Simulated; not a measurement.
# How many bands does the GW gap of LiBH4 (Ama2) need?, part 2 of 2

How do accuracy and time trade against each other in G0W0 on LiBH4 (Ama2)?

G0W0 on PBE, plane waves, PAW. Known limits of the many-body steps: not at the basis limit; coarse k mesh.

So far. Step 4 (419 empty bands, screening to 150 eV): Against the run with 2×4×4 mesh, 194 empty bands, screening to 90 eV, the gap moves by +0.19 eV.

### 5. Changing the frequency model: 2×4×4 mesh, 419 empty bands, screening to 150 eV, plasmon pole

A plasmon pole stands in for the full frequency dependence of the screening; this run shows what that costs in accuracy.

input.yaml

```yaml
crystal:
  lattice:
    - [6.395167, 0.0, 0.0]
    - [0.0, 2.815843, 2.789496]
    - [0.0, -2.815843, 2.789496]
  atoms:
    - { symbol: Li, position: [0.5, 0.005481, 0.005481] }
    - { symbol: Li, position: [0.0, 0.005481, 0.005481] }
    - { symbol: B, position: [0.75, 0.514749, 0.981264] }
    - { symbol: B, position: [0.25, 0.981264, 0.514749] }
    - { symbol: H, position: [0.594836, 0.52733, 0.163225] }
    - { symbol: H, position: [0.405164, 0.163225, 0.52733] }
    - { symbol: H, position: [0.905164, 0.52733, 0.163225] }
    - { symbol: H, position: [0.094836, 0.163225, 0.52733] }
    - { symbol: H, position: [0.75, 0.738911, 0.773245] }
    - { symbol: H, position: [0.25, 0.773245, 0.738911] }
    - { symbol: H, position: [0.75, 0.256414, 0.810946] }
    - { symbol: H, position: [0.25, 0.810946, 0.256414] }
kpoints:
  mp_grid: { grid: [2, 4, 4] }
hamiltonian:
  xc: pbe
scf:
  occupations: { method: fixed }
gw:
  n_empty_bands: 419
  ecut_chi: 150.0
  qp_bands: [v4, c4]
  qp_kpoints: band_edges
  screening: { model: godby_needs }
```

The run is started by

```
$ dft run input.yaml --threads 3 --pin off --max-ram 64512MiB --backend cuda --events-out ev --progress --plain --runs-dir out --devices 1 --max-vram 24GiB  # rebuilt from the run's record
```

Numbers of over 12 decimals in the logs are rounded to 6 here.

Log:

```text
GPUs: using 1 of 1 available (devices: 1).
[...]
GPU FFT provider: cuFFT
GPU libraries: cuBLAS 13.8.2, cuFFT 12.4.0, cuSOLVER 12.3.4
Crystal: 12 atoms, lattice volume = 100.465 Å³
Basis set: ecut = 420 eV, 1981 PW (Γ)
Bands: 22, of which v1, the nominal top of the filled ones, is band 10 counted from 1 (9 counted from 0)
Symmetry: 4 space group operations
[...]
k-points: 14 of 32 (time reversal used)
[...]
0    14      6.6497    -3.5191    -3.6224    -8.3622  0.8455     7.8808     7.8704  root
[...]
13    11      4.1153    -3.7332    -3.1373    -7.6560  0.8506     4.9045     4.9007  root
    13    12      4.1153    -3.7332    -3.1373    -7.6560  0.8506     4.9045     4.9007  root
    13    13      6.6772    -3.6199    -3.5041    -8.0945  0.8442     7.6544     7.6477  root
    13    14      6.6772    -3.6199    -3.5041    -8.0945  0.8442     7.6544     7.6477  root
[key lines of the parts left out:]
SCF converged after 6 iterations
Free energy (F): -851.974743 eV
Fermi energy:    -2.101070 eV
```

The job ended after 20 s (1 × NVIDIA H100 80GB HBM3 (shared by 3 runs) with 3 threads of AMD EPYC 7R13 (Zen 3), shared host; peak memory 2.2 GiB; 38 s of CPU time).

This step gave:

| Item | Value |
| --- | --- |
| bands summed | 429 |
| plasmon-pole fit frequency | 16.57 eV |
| RPA ε∞ on this mesh (eigenvalues) | 2.405, 2.410, 2.411 |
| plane waves in the screening matrix | 409 |
| G0W0 gap on the mesh | 8.045 eV |
| k of the valence top | 0, 0, 0.25 |
| k of the conduction bottom | 0, -0.5, -0.5 |
| starting gap on the mesh | 5.416 eV |
| least direct G0W0 gap on the computed points | 8.950 eV |

Against the run with 2×4×4 mesh, 419 empty bands, screening to 150 eV, the gap moves by −0.05 eV.

### 6. Changing the files and raising the bands: 2×4×4 mesh, 621 empty bands, screening to 195 eV, hard PAW files

Other atomic data (hard PAW) test the pseudisation: the cutoff goes from 420 to 800 eV, with the same valence electrons. Bands and screening cutoff change too, so the step is no clean test of the files.

input.yaml: that of step 5 with these lines changed.

```diff
@@ -22,2 +22,3 @@
   xc: pbe
+  pseudopotentials: { kind: paw, source: dft }
 scf:
@@ -25,6 +26,6 @@
 gw:
-  n_empty_bands: 419
-  ecut_chi: 150.0
+  n_empty_bands: 621
+  ecut_chi: 195.0
   qp_bands: [v4, c4]
   qp_kpoints: band_edges
-  screening: { model: godby_needs }
+  screening: { model: contour_deformation }
```

Log:

```text
GPUs: using 1 of 1 available (devices: 1).
[...]
GPU FFT provider: cuFFT
GPU libraries: cuBLAS 13.8.2, cuFFT 12.4.0, cuSOLVER 12.3.4
Crystal: 12 atoms, lattice volume = 100.465 Å³
Basis set: ecut = 800 eV, 5153 PW (Γ)
Bands: 22, of which v1, the nominal top of the filled ones, is band 10 counted from 1 (9 counted from 0)
Symmetry: 4 space group operations
[...]
k-points: 14 of 32 (time reversal used)
[...]
0    14      6.6029    -3.5165    -3.7026    -8.3609  0.8423     7.7565     7.7448  root
[...]
13    11      4.0694    -3.7322    -3.2041    -7.6558  0.8484     4.7929     4.7890  root
    13    12      4.0694    -3.7322    -3.2041    -7.6558  0.8484     4.7929     4.7890  root
    13    13      6.6317    -3.6182    -3.5848    -8.0935  0.8406     7.5292     7.5221  root
    13    14      6.6317    -3.6182    -3.5848    -8.0935  0.8406     7.5292     7.5221  root
[key lines of the parts left out:]
SCF converged after 7 iterations
Free energy (F): -851.961544 eV
Fermi energy:    -2.146868 eV
```

The job ended after 18 s (1 × NVIDIA H100 80GB HBM3 (shared by 3 runs) with 3 threads; peak memory 2.7 GiB).

This step gave:

- bands summed: 631
- RPA ε∞ on this mesh (eigenvalues): 2.405, 2.409, 2.411
- plane waves in the screening matrix: 635
- G0W0 gap on the mesh: 8.157 eV
- k of the valence top: 0, 0, 0.25
- k of the conduction bottom: 0, -0.5, -0.5
- starting gap on the mesh: 5.416 eV
- least direct G0W0 gap on the computed points: 9.033 eV

Against the run with 2×4×4 mesh, 419 empty bands, screening to 150 eV, the gap moves by +0.06 eV.

### 7. The runs together

Times are wall times on 1 × NVIDIA H100 80GB HBM3 (shared by 3 runs) with 3 threads of AMD EPYC 7R13 (Zen 3), shared host, good to a factor of about two.

| mesh | files | frequency | bands summed | cutoff (eV) | start (eV) | G0W0 (eV) | time | host memory (GiB) |
| --- | --- | --- | --- | --- | --- | --- | --- | --- |
| 2×4×4 | default PAW | contour deformation | 78 | 45 | 5.416 | 7.652 | 9.1 s | 1.1 |
| 2×4×4 | default PAW | contour deformation | 204 | 90 | 5.416 | 7.911 | 12 s | 1.2 |
| 2×4×4 | default PAW | contour deformation | 429 | 150 | 5.416 | 8.097 | 12 s | 1.6 |
| 2×4×4 | default PAW | plasmon pole | 429 | 150 | 5.416 | 8.045 | 20 s | 2.2 |
| 2×4×4 | hard PAW | contour deformation | 631 | 195 | 5.416 | 8.157 | 18 s | 2.7 |

The parts of the quasiparticle energy at the two band edges (eV; QP = start + Σx + Σc − Vxc):

| run | edge | start | Σx | Σc | Vxc | Z | QP |
| --- | --- | --- | --- | --- | --- | --- | --- |
| 78 bands | valence top | -2.10 | -17.22 | 2.69 | -13.16 | 0.81 | -3.47 |
| 78 bands | conduction bottom | 3.31 | -3.34 | -2.93 | -7.14 | 0.85 | 4.18 |
| 204 bands | valence top | -2.10 | -17.22 | 2.32 | -13.16 | 0.80 | -3.85 |
| 204 bands | conduction bottom | 3.31 | -3.34 | -3.04 | -7.14 | 0.85 | 4.07 |
| 429 bands | valence top | -2.10 | -17.22 | 2.08 | -13.16 | 0.80 | -4.08 |
| 429 bands | conduction bottom | 3.31 | -3.34 | -3.09 | -7.14 | 0.85 | 4.02 |

### 8. Summary of results

```
78 bands, 45 eV                     : 7.652 eV
204 bands, 90 eV                    : 7.911 eV
429 bands, 150 eV                   : 8.097 eV
estimated limit in bands and cutoff : 8.27 eV
mesh and start                      : 2×4×4, PBE
```

A line in one over the bands through the two highest rungs gives 8.27 eV, +0.17 eV from the top rung; the pair below gives 8.07 eV, so the estimate is still climbing. The rungs stand 0.61 eV (78 bands), 0.35 eV (204 bands) and 0.17 eV (429 bands) from it. From 78 to 429 bands the gap moves by +0.44 eV. Σc changes by −0.61 eV at the valence top and −0.16 eV at the conduction bottom, so the valence edge carries most of the change. The plasmon-pole model gives −0.05 eV against contour deformation, 2 % of the correction, and saved no time in this program. With hard PAW files and 631 bands the gap is 8.16 eV; the line for the default PAW files gives 8.15 eV at that count, a difference of +0.01 eV that holds the line's own error too. The 2×4×4 mesh is coarse for this cell (its supercell is 13 Å along the shortest edge). The RPA ε∞ on it, from the PBE start, is 2.41; such meshes misread the long-range screening, most where the gap is narrow.

[Paths, hosts, dates, memory and timing lines, banners, echoed tables and standing remarks are left out of the program output.]

[Logs are printed without paths, hosts, clocks, repeated set-up lines and the standing remarks that a program may print on its own settings, such as how far it seeks lower states.]

[Runs of the session that timed out or met a known fault of the program may be left out.]

[Cells called generated may have been cut or substituted from an entry of the Crystallography Open Database or the Materials Project.]

[Hosts, paths, dates, database ids (printed as entryN), source tags and the programs' standing remarks are cut or masked in the printed files.]
